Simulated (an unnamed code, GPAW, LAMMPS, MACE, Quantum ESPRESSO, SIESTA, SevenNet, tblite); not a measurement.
# Quantum ESPRESSO on liquid 67SiO2-18Na2O-15SrO (mol %) at 2550 K (111 atoms): settings against a plane-wave reference

How near does Quantum ESPRESSO come to plane waves for liquid 67SiO2-18Na2O-15SrO (mol %) at 2550 K (111 atoms)?

Method: the method is named at each step, in Quantum ESPRESSO 7.5.

## 1. Set-up

The cell holds 111 atoms: 26 Si, 14 Na, 6 Sr and 65 O. Its edges and angles: a = 12.686 Å, b = 12.686 Å, c = 12.686 Å, α = 90.0°, β = 90.0°, γ = 90.0°. 111 atoms (26 Si, 14 Na, 6 Sr, 65 O) placed at random at 2.73 g/cm³, melted at 4000 K for 10 ps at fixed volume with the Morse and Coulomb pair potential with partial charges (Pedone, Malavasi, Menziani, Cormack and Segre, J. Phys. Chem. B 110, 11780 (2006)). Snapshot at the end of a hold of 10 ps at 2550 K and zero pressure.

The yardstick, on the same geometry:

```
method                                           : Kohn-Sham DFT, PBE, PAW, plane waves (unnamed code); cutoff 420 eV, Γ point, fermi-dirac smearing of 0.05 eV; PAW set soft_2
r.m.s. force component                           : 2.641 eV/Å
longest force                                    : 15.23 eV/Å
pressure                                         : 1.682 GPa
spacing of highest filled and lowest empty level : 0.2587 eV
SCF cycles                                       : 17
time                                             : 40 s on 4 threads of Arm Neoverse V2, shared host
CPU time                                         : 2.6 min
```

## 2. PBE, sssp-1.3.0-efficiency, 60/480 Ry

Method: Kohn-Sham DFT, PBE, SSSP efficiency 1.3.0 pseudopotentials, plane waves.

File pw.in:

```
&control
  calculation = 'scf'
  pseudo_dir = './pseudo'
  outdir = './tmp'
  disk_io = 'none'
  tprnfor = .true.
  tstress = .true.
/
&system
  ibrav = 0
  nat = 111
  ntyp = 4
  ecutwfc = 60
  ecutrho = 480
  nosym = .true.
  occupations = 'smearing'
  smearing = 'fd'
  degauss = 0.003675
/
&electrons
  conv_thr = 5.5e-07
  electron_maxstep = 100
  mixing_beta = 0.4
  mixing_mode = 'plain'
  diagonalization = 'david'
/
ATOMIC_SPECIES
Si 28.085 Si.upf
Na 22.990 Na.upf
Sr 87.620 Sr.upf
O 15.999 O.upf
CELL_PARAMETERS angstrom
12.68591 0.00000 0.00000
0.00000 12.68591 0.00000
0.00000 0.00000 12.68591
ATOMIC_POSITIONS crystal
Si 0.51768 0.70499 0.67819
Si 0.39164 0.86385 0.60031
Si 0.46167 0.53759 0.47377
Si 0.81101 0.22696 0.52237
Si 0.51848 0.86116 0.35959
Si 0.34335 0.94819 0.08147
Si 0.14044 0.45155 0.73435
Si 0.33318 0.70204 0.06391
Si 0.00528 0.83527 0.71622
Si 0.72446 0.38580 0.18694
Si 0.93839 0.60191 0.70528
Si 0.19101 0.73263 0.60400
Si 0.69939 0.06176 0.64653
Si 0.80118 0.42122 0.62887
Si 0.51196 0.26770 0.14055
Si 0.47514 0.65443 0.26251
Si 0.12338 0.98965 0.22070
Si 0.70134 0.63403 0.18201
Si 0.09274 0.79302 0.37716
Si 0.26992 0.10244 0.61351
Si 0.19484 0.49549 0.52733
Si 0.09433 0.64817 0.17589
Si 0.34041 0.57058 0.83592
Si 0.23645 0.14878 0.37305
Si 0.45267 0.08432 0.25369
Si 0.65468 0.37535 0.41484
Na 0.80453 0.82469 0.23328
Na 0.73045 0.68084 0.90381
Na 0.50798 0.27655 0.58726
Na 0.89677 0.18596 0.23215
Na 0.77092 0.81441 0.63353
Na 0.94700 0.10229 0.73045
Na 0.72653 0.17105 0.00293
Na 0.06491 0.30339 0.58390
Na 0.07593 0.85816 0.01209
Na 0.65136 0.37607 0.84431
Na 0.27960 0.49484 0.01648
Na 0.80832 0.93895 0.89698
Na 0.94039 0.62262 0.94899
Na 0.21651 0.90514 0.82200
Sr 0.85971 0.92871 0.44871
Sr 0.95533 0.40332 0.33484
Sr 0.21773 0.40138 0.27815
Sr 0.28910 0.28158 0.91910
Sr 0.79523 0.64316 0.46125
Sr 0.49678 0.05686 0.83391
O 0.43180 0.57978 0.36016
O 0.21658 0.96022 0.15121
O 0.11636 0.52790 0.17225
O 0.01264 0.03956 0.17107
O 0.13523 0.79509 0.69024
O 0.17660 0.41682 0.62786
O 0.33292 0.50195 0.48823
O 0.62067 0.14439 0.62245
O 0.48272 0.98932 0.33661
O 0.46321 0.82708 0.69208
[... 51 atom lines left out ...]
O 0.97517 0.77156 0.44718
O 0.47417 0.84303 0.49918
O 0.07660 0.89987 0.30742
O 0.53701 0.16104 0.22284
K_POINTS gamma
```

Started as:

```console
$ OMP_NUM_THREADS=1 pw.x -in pw.in > output.txt
```

Log:

```text
Program PWSCF
     gamma-point specific algorithms are used
     sticks:   dense  smooth     PW     G-vecs:    dense   smooth      PW
     Sum       21953   10985   2749              2446927   864831  108143
     bravais-lattice index     =            0
     lattice parameter (alat)  =      23.9729  a.u.
     unit-cell volume          =   13777.2164 (a.u.)^3
     number of atoms/cell      =          111
     number of atomic types    =            4
     number of electrons       =       680.00
     number of Kohn-Sham states=          408
     kinetic-energy cutoff     =      60.0000  Ry
     charge density cutoff     =     480.0000  Ry
     scf convergence threshold =      5.5E-07
     mixing beta               =       0.4000
     number of iterations used =            8  plain     mixing
     Exchange-correlation= SLA  PW   PBX  PBC
                           (   1   4   3   4   0   0   0)
     crystal axes: (cart. coord. in units of alat)
               a(1) = (   1.000000   0.000000   0.000000 )
               a(2) = (   0.000000   1.000000   0.000000 )
               a(3) = (   0.000000   0.000000   1.000000 )
     reciprocal axes: (cart. coord. in units 2 pi/alat)
               b(1) = (  1.000000  0.000000  0.000000 )
               b(2) = (  0.000000  1.000000  0.000000 )
               b(3) = (  0.000000  0.000000  1.000000 )
     PseudoPot. # 1 for Si:
     Pseudo is Ultrasoft + core correction, Zval =  4.0
     PseudoPot. # 2 for Na:
     Pseudo is Ultrasoft, Zval =  9.0
     PseudoPot. # 3 for Sr:
     Pseudo is Ultrasoft + core correction, Zval = 10.0
     PseudoPot. # 4 for O :
     Pseudo is Projector augmented-wave + core cor, Zval =  6.0
     atomic species   valence    mass     pseudopotential
     Si                4.00    28.08500     Si( 1.00)
     Na                9.00    22.99000     Na( 1.00)
     Sr               10.00    87.62000     Sr( 1.00)
     O                 6.00    15.99900     O ( 1.00)
     No symmetry found
   Cartesian axes
     number of k points=     1  Fermi-Dirac smearing, width (Ry)=  0.0037
                       cart. coord. in units 2pi/alat
        k(    1) = (   0.0000000   0.0000000   0.0000000), wk =   2.0000000
     Dense  grid:  1223464 G-vectors     FFT dimensions: ( 180, 180, 180)
     Smooth grid:   432416 G-vectors     FFT dimensions: ( 120, 120, 120)
     Initial potential from superposition of free atoms
     starting charge     679.6954, renormalised to     680.0000
     negative rho (up, down):  3.822E-01 0.000E+00
     Starting wfcs are  512 randomized atomic wfcs
     Self-consistent Calculation
     iteration #  1     ecut=    60.00 Ry     beta= 0.40
     negative rho (up, down):  3.843E-01 0.000E+00
     total energy              =   -4760.99800117 Ry
     estimated scf accuracy    <      34.49008700 Ry
     iteration #  2     ecut=    60.00 Ry     beta= 0.40
     negative rho (up, down):  3.881E-01 0.000E+00
     total energy              =   -4768.53246348 Ry
     estimated scf accuracy    <       3.08716971 Ry
     iteration #  3     ecut=    60.00 Ry     beta= 0.40
     negative rho (up, down):  3.900E-01 0.000E+00
     total energy              =   -4769.24497676 Ry
     estimated scf accuracy    <       1.58353495 Ry
     iteration #  4     ecut=    60.00 Ry     beta= 0.40
     negative rho (up, down):  3.943E-01 0.000E+00
     total energy              =   -4769.16541360 Ry
     estimated scf accuracy    <       0.45908781 Ry
     iteration #  5     ecut=    60.00 Ry     beta= 0.40
     negative rho (up, down):  3.948E-01 0.000E+00
     total energy              =   -4769.06440046 Ry
     estimated scf accuracy    <       2.60803011 Ry
     iteration #  6     ecut=    60.00 Ry     beta= 0.40
[...]
total energy              =   -4769.26980986 Ry
     estimated scf accuracy    <       0.09761417 Ry
[...]
c_bands:  1 eigenvalues not converged
[...]
total energy              =   -4769.26104549 Ry
[...]
iteration # 17     ecut=    60.00 Ry     beta= 0.40
[...]
total energy              =   -4769.26104662 Ry
     estimated scf accuracy    <       0.00000707 Ry
     iteration # 18     ecut=    60.00 Ry     beta= 0.40
[...]
total energy              =   -4769.26104731 Ry
     estimated scf accuracy    <       0.00000104 Ry
     iteration # 19     ecut=    60.00 Ry     beta= 0.40
     negative rho (up, down):  3.951E-01 0.000E+00
     End of self-consistent calculation
          k = 0.0000 0.0000 0.0000 ( 54072 PWs)   bands (ev):
   -51.1851 -50.6493 -49.7657 -49.4254 -49.4053 -49.1410 -48.8882 -48.8097
   -48.7652 -48.7088 -48.6891 -48.5466 -48.1460 -47.1272 -33.0937 -33.0536
   -33.0442 -33.0433 -32.8718 -32.2712 -23.1434 -23.1040 -23.0334 -22.6298
   -22.5580 -22.4868 -21.7465 -21.6763 -21.6130 -21.4655 -21.4495 -21.3745
   -21.3602 -21.2688 -21.2430 -21.1124 -21.0973 -21.0500 -20.8941 -20.8566
   -20.8429 -20.8285 -20.7428 -20.7140 -20.7096 -20.6925 -20.6676 -20.6479
[...]
7.9429   7.9944   8.0836   8.1421   8.1680   8.2219   8.2574   8.2756
     8.3727   8.3920   8.4999   8.5353   8.5441   8.6386   8.6872   8.7216
     8.7746   8.8312   8.8604   8.9261   8.9942   9.0431   9.1018   9.1384
     the Fermi energy is     3.0322 ev
!    total energy              =   -4769.26104703 Ry
     estimated scf accuracy    <       0.00000037 Ry
     smearing contrib. (-TS)   =      -0.00369876 Ry
     internal energy E=F+TS    =   -4769.25734827 Ry
     The total energy is F=E-TS. E is the sum of the following terms:
     one-electron contribution =   -3424.88171967 Ry
     hartree contribution      =    1992.60743774 Ry
     xc contribution           =    -965.06653903 Ry
     ewald contribution        =   -1754.10353553 Ry
     one-center paw contrib.   =    -617.81299178 Ry
     convergence has been achieved in  19 iterations
     negative rho (up, down):  3.951E-01 0.000E+00
     Forces acting on atoms (cartesian axes, Ry/au):
     atom    1 type  1   force =    -0.09881532   -0.01491985    0.02626051
     atom    2 type  1   force =    -0.03355722    0.07267922   -0.18538530
     atom    3 type  1   force =    -0.05545460    0.02962812    0.07303675
     atom    4 type  1   force =    -0.07456353    0.42287990   -0.24754384
     atom    5 type  1   force =    -0.00405726    0.12677972    0.20401961
     atom    6 type  1   force =    -0.21441390    0.09926227   -0.09697471
[...]
atom  109 type  4   force =    -0.01650362    0.04199549   -0.07863558
     atom  110 type  4   force =    -0.02304167   -0.02456338   -0.01544041
     atom  111 type  4   force =     0.14113394    0.15932499   -0.06730724
     Total force =     1.916692     Total SCF correction =     0.001596
     Computing stress (Cartesian axis) and pressure
     negative rho (up, down):  3.951E-01 0.000E+00
          total   stress  (Ry/bohr**3)                   (kbar)     P=       19.02
   0.00005031   0.00007286   0.00001087            7.40       10.72        1.60
   0.00007286   0.00023358  -0.00007144           10.72       34.36      -10.51
   0.00001087  -0.00007144   0.00010395            1.60      -10.51       15.29
     Message from routine punch:
     Nothing written, as per user request (disk_io='none')
```

Banners, paths, timers and routine set-up lines are dropped from the logs unmarked, and long logs keep their key lines alone; longer cuts are marked.

Compared with the plane-wave run:

* r.m.s. force component: 2.701 eV/Å
* r.m.s. difference of force components: 67.15 meV/Å
* longest difference of force vectors: 406.2 meV/Å
* force difference over r.m.s. force: 2.542 %
* slope of forces against the reference's: 1.022
* correlation of force components: 0.9999
* pressure: 1.902 GPa
* pressure difference: 0.2194 GPa

Length of the force difference by element (eV/Å):

```csv
element,atoms,mean,most
Na,14,0.053,0.15
O,65,0.098,0.41
Si,26,0.12,0.33
Sr,6,0.0053,0.007
```

Local excerpt of 9 atoms (numbers count through the whole input) about Sr46, one of the 6 Sr atoms; x, y, z are measured from there.

```
atom      x      y      z  distance (Å)     Fx     Fy  Fz (eV/Å)
Sr46   0.00   0.00   0.00          0.00  -1.26   0.91      -0.62
 O80  -2.24  -0.68   1.65          2.86   0.67  -0.60       0.36
 O96  -0.06   1.92   2.18          2.90   0.09   0.50       1.24
 O65  -1.77   1.52  -1.83          2.96   0.06  -0.39      -0.11
 O60   3.11   0.04  -0.84          3.22  -0.08  -0.84       3.12
 O54   1.57   1.11  -2.68          3.30  -6.09   3.40       0.39
 O56  -0.43  -2.91  -1.80          3.45   3.66  -0.92       3.97
Si13   2.57   0.06  -2.38          3.50   4.28  -0.12       1.07
 O74  -2.04  -0.98  -2.73          3.54   0.58  -0.97      -0.42
```

Forces lie 2.5 % from the reference's.

## 3. Outcome

```json
{"force difference from the reference": "QE PBE, sssp-1.3.0-efficiency, 60/480 Ry, 2.5 %"}
```

PBE on plane waves or a grid with other potentials, cutoffs or grids differs from the reference by 2.5 % (QE PBE, sssp-1.3.0-efficiency, 60/480 Ry) of the r.m.s. force; this holds the reference's own error, so differences of a few per cent don't tell which side is nearer the exact PBE result (QE's 60 Ry are 816 eV, against the reference's 420 eV). The frame stands for 2550 K, but pressures are static and levels are smeared at 580 K, under the temperature of the frame, which matters where levels are partly filled. The network of bonds at the start is that of the classical potential that made the cell, and needn't be the one that DFT or experiment would give. The electronic-structure runs sample only Γ, in a cell whose shortest periodic width is 13 Å.

[Also dropped from logs without a mark: logging warnings of Python, and SIESTA's first energy breakdown and zero terms.]

[Logs are printed without paths, hosts, clocks, repeated set-up lines and the standing remarks that a program may print on its own settings, such as how far it seeks lower states.]

[Hosts, paths, dates, database ids (printed as entryN), source tags and the programs' standing remarks are cut or masked in the printed files.]
